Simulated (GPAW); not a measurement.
# Optical spectrum of Nb3Si, level by level, part 2 of 2

Settings are changed, step by step, from a base run on Nb3Si.

GPAW 26.7.0; DFT, PBE, plane-wave PAW (GPAW data sets), scalar-relativistic, RPA, optical limit.

So far. Step 2 (Ground state): There are states at the Fermi level within the smearing, so the occupations stay smeared and the carriers get a Drude term.

## Step 7: Broadening, 0.02 eV (continued)

The Im ε has structure finer than the step of the table below, so its rows give means over 0.5 eV, whole bins alone (the curve runs from 0.305 to 19.9 eV). Peaks (eV: height): base run 1.21: 33.1, 2.02: 37.6; broadening, 0.02 eV 0.68: 31.6, 0.91: 42.5, 1.25: 52.5, 1.59: 53.0, 1.73: 46.2, 2.02: 54.5, 3.38: 19.7.

The runs together. The Im ε by photon energy; means over each step:

```tsv
photon energy (eV)	base run	broadening, 0.02 eV
1.0	27.8	28.1
1.5	32.1	32.8
2.0	34.8	38.0
2.5	23.1	23.2
3.0	15.4	14.3
3.5	13.8	13.8
4.0	13.1	13.2
4.5	12.8	12.9
5.0	12.6	12.8
5.5	10.9	11.0
6.0	9.19	9.46
6.5	6.89	7.01
7.0	4.87	4.77
7.5	3.09	2.77
8.0	2.39	2.22
8.5	2.47	2.44
9.0	2.19	2.10
9.5	1.91	1.85
10.0	1.96	2.00
10.5	1.49	1.40
11.0	1.34	1.28
11.5	1.37	1.34
12.0	1.63	1.64
12.5	1.66	1.69
13.0	1.42	1.39
13.5	1.30	1.35
14.0	0.943	0.898
14.5	0.747	0.716
15.0	0.689	0.678
15.5	0.596	0.581
16.0	0.515	0.486
16.5	0.491	0.487
17.0	0.402	0.382
17.5	0.363	0.353
18.0	0.312	0.297
18.5	0.277	0.269
19.0	0.261	0.251
19.5	0.232	0.220
```

## Step 8: Coarser mesh, 6×6×6

The spectrum is a sum over the zone, so the mesh is the first thing to converge.

This step: DFT, PBE, plane-wave PAW (GPAW data sets), scalar-relativistic, bands at fixed density (GPAW 26.7.0).

Contents of nscf.py:

```python
from ase.dft.bandgap import bandgap
from gpaw import GPAW, FermiDirac

calc = GPAW('gs.gpw').fixed_density(kpts={'size': (6, 6, 6), 'gamma': True}, nbands=65, convergence={'bands': 59},
                                    occupations=FermiDirac(0.05), txt='nscf.txt')
print('gap (eV)', bandgap(calc, output=None)[0])
print('direct gap (eV)', bandgap(calc, direct=True, output=None)[0])
print('top band over the Fermi level (eV)', min(calc.get_eigenvalues(kpt=k)[58] for k in range(len(calc.get_ibz_k_points()))) - calc.get_fermi_level())
calc.write('full.gpw', mode='all')
```

On the command line:

```console
$ OMP_NUM_THREADS=1 python nscf.py
```

Numbers of over 12 decimals in the logs are rounded to 6 here.

The program printed:

```text
Diagonalizing LCAO Hamiltonian
Converting LCAO to pw mode
convergence criteria:
- Maximum integral of absolute [eigenst]ate change: 4e-08 eV^2 / valence electron
maximum number of iterations: 150

SCF iterations
|iter     |      energy | eigst |  dens |
|iter:   1||             | +2.89 |       |
|iter:   2||             | +1.74 |       |
|iter:   3||             | +0.47 |       |
[...]
|iter:  10||             | -6.24 |       |
|iter:  11||             | -7.07 |       |
|iter:  12||             | -7.43c|       |
SCF steps: 12
  __  _  _
 | _ |_)|_||  |
 |__||  | ||/\| - 26.7.0

Versions:
  Python: 3.12.14
  ASE:    3.29.0
  Numpy:  2.5.5
  Scipy:  1.18.1
  Libxc:  7.0.0

Input parameters:
  mode=PW(ecut=450.000000),
  convergence={'bands': 59},
  gpts=array([21, 21, 21]),
  kpts=MonkhorstPack(size=(6, 6, 6), gamma=True),
  maxiter=150,
  nbands=65,
  occupations=Occupations(name='fermi-dirac', width=0.05, fixmagmom=False),
  parallel={},
  xc=XC(name='PBE')

--- standard output ---
gap (eV) 0.0
direct gap (eV) 0.0
top band over the Fermi level (eV) 24.397733
```

Elapsed: 42 s, on 1 thread of Arm Neoverse V2, shared host; peak memory 0.2 GiB.

## Step 9: Dielectric function on the coarser mesh, 6×6×6

A change of the response mesh tests the sum over the zone.

This step: DFT, PBE, plane-wave PAW (GPAW data sets), scalar-relativistic, RPA, optical limit (GPAW 26.7.0).

Contents of df.py:

```python
from gpaw.response.df import DielectricFunction

df = DielectricFunction('full.gpw', frequencies={'type': 'nonlinear', 'domega0': 0.03, 'omega2': 8},
                        ecut=30,
                        eta=0.1,
                        nbands=59,
                        rate=0.05,
                        txt='df.txt')
for direction in ['x']:
    df.get_dielectric_function(xc='RPA', direction=direction, filename=f'df_{direction}.csv')
```

On the command line:

```console
$ OMP_NUM_THREADS=1 python df.py
```

The program printed:

```text
Using integrator: PointIntegrator
NonLinearFrequencyDescriptor(from 0.000 to 81.130 eV, 521 points)
Nonperiodic BCs:  [False False False]
Using integrator: PointIntegrator
NonLinearFrequencyDescriptor(from 0.000 to 81.130 eV, 521 points)
Nonperiodic BCs:  [False False False]
Using integrator: PointIntegrator

Calculating chi0 body with:
    Ground state adapter containing:
    Number of spins: 1
    Number of kpoints: 216
    Number of irreducible kpoints: 20
    Number of completely occupied states: 19
    Number of partially occupied states: 23

[...]
Integral kind: spectral function wings

Calculating drude chi0 with:
    Number of frequency points:521
    Plasma frequency decay rate: 0.05 eV

    Ground state adapter containing:
    Number of spins: 1
    Number of kpoints: 216
    Number of irreducible kpoints: 20
    Number of completely occupied states: 19
    Number of partially occupied states: 23

Symmetries of q_c:
    Direct symmetries (Uq -> q): 48
    Indirect symmetries (TUq -> q): 0
In total 48 allowed symmetries.

20 groups of equivalent kpoints. 90.740741% reduction.

Integral kind: intraband
Plasma frequency:
[[3.56+0.j 0.  +0.j 0.  +0.j]
 [0.  +0.j 3.56+0.j 0.  +0.j]
 [0.  +0.j 0.  +0.j 3.56+0.j]]
```

It took 9.4 s on 1 thread; peak memory 0.24 GiB.

The sum runs over mesh points 0.25 Å⁻¹ apart with no interpolation, so peaks are partly noise of the mesh, and the Drude plasma energy, a sum over the Fermi surface, isn't converged.

The Im ε has structure finer than the step of the table below, so its rows give means over 0.5 eV, whole bins alone (the curve runs from 0.305 to 19.9 eV). Peaks (eV: height): base run 1.21: 33.1, 2.02: 37.6; dielectric function on the coarser mesh, 6×6×6 1.70: 40.8, 1.99: 41.5, 2.62: 27.3.

The runs together. Table of Im ε by photon energy; means over each step:

```tsv
photon energy (eV)	base run	dielectric function on the coarser mesh, 6×6×6
1.0	27.8	26.1
1.5	32.1	36.1
2.0	34.8	33.3
2.5	23.1	22.5
3.0	15.4	17.6
3.5	13.8	13.3
4.0	13.1	12.0
4.5	12.8	13.1
5.0	12.6	12.7
5.5	10.9	11.1
6.0	9.19	8.91
6.5	6.89	6.62
7.0	4.87	4.98
7.5	3.09	3.49
8.0	2.39	1.96
8.5	2.47	2.38
9.0	2.19	2.19
9.5	1.91	2.16
10.0	1.96	1.69
10.5	1.49	1.52
11.0	1.34	1.27
11.5	1.37	1.61
12.0	1.63	1.38
12.5	1.66	1.65
13.0	1.42	1.51
13.5	1.30	1.25
14.0	0.943	1.01
14.5	0.747	0.731
15.0	0.689	0.694
15.5	0.596	0.553
16.0	0.515	0.501
16.5	0.491	0.506
17.0	0.402	0.397
17.5	0.363	0.397
18.0	0.312	0.310
18.5	0.277	0.259
19.0	0.261	0.236
19.5	0.232	0.219
```

## Step 10: Results

The carriers' damping of 0.05 eV is typed, not computed; it shapes the response at the lowest energies. In this version of GPAW the matrix elements of the optical limit are incomplete, which can lower ε − 1 by up to a tenth where first-row anions or d states rule, and shift it by more in d metals. GPAW's carrier term has the form −ωp²/(ω + i·rate)², which damps like twice the rate and fails at low energy, so the curves leave the lowest energies out. In the base run the sum runs over mesh points 0.19 Å⁻¹ apart with no interpolation, so peaks are partly noise of the mesh, and the Drude plasma energy, a sum over the Fermi surface, isn't converged.

[Machine, clock and banner lines and Python warnings are left out of the logs.]

[Logs are printed without paths, hosts, clocks, repeated set-up lines and the standing remarks that a program may print on its own settings, such as how far it seeks lower states.]

[Hosts, paths, dates, database ids (printed as entryN), source tags and the programs' standing remarks are cut or masked in the printed files.]
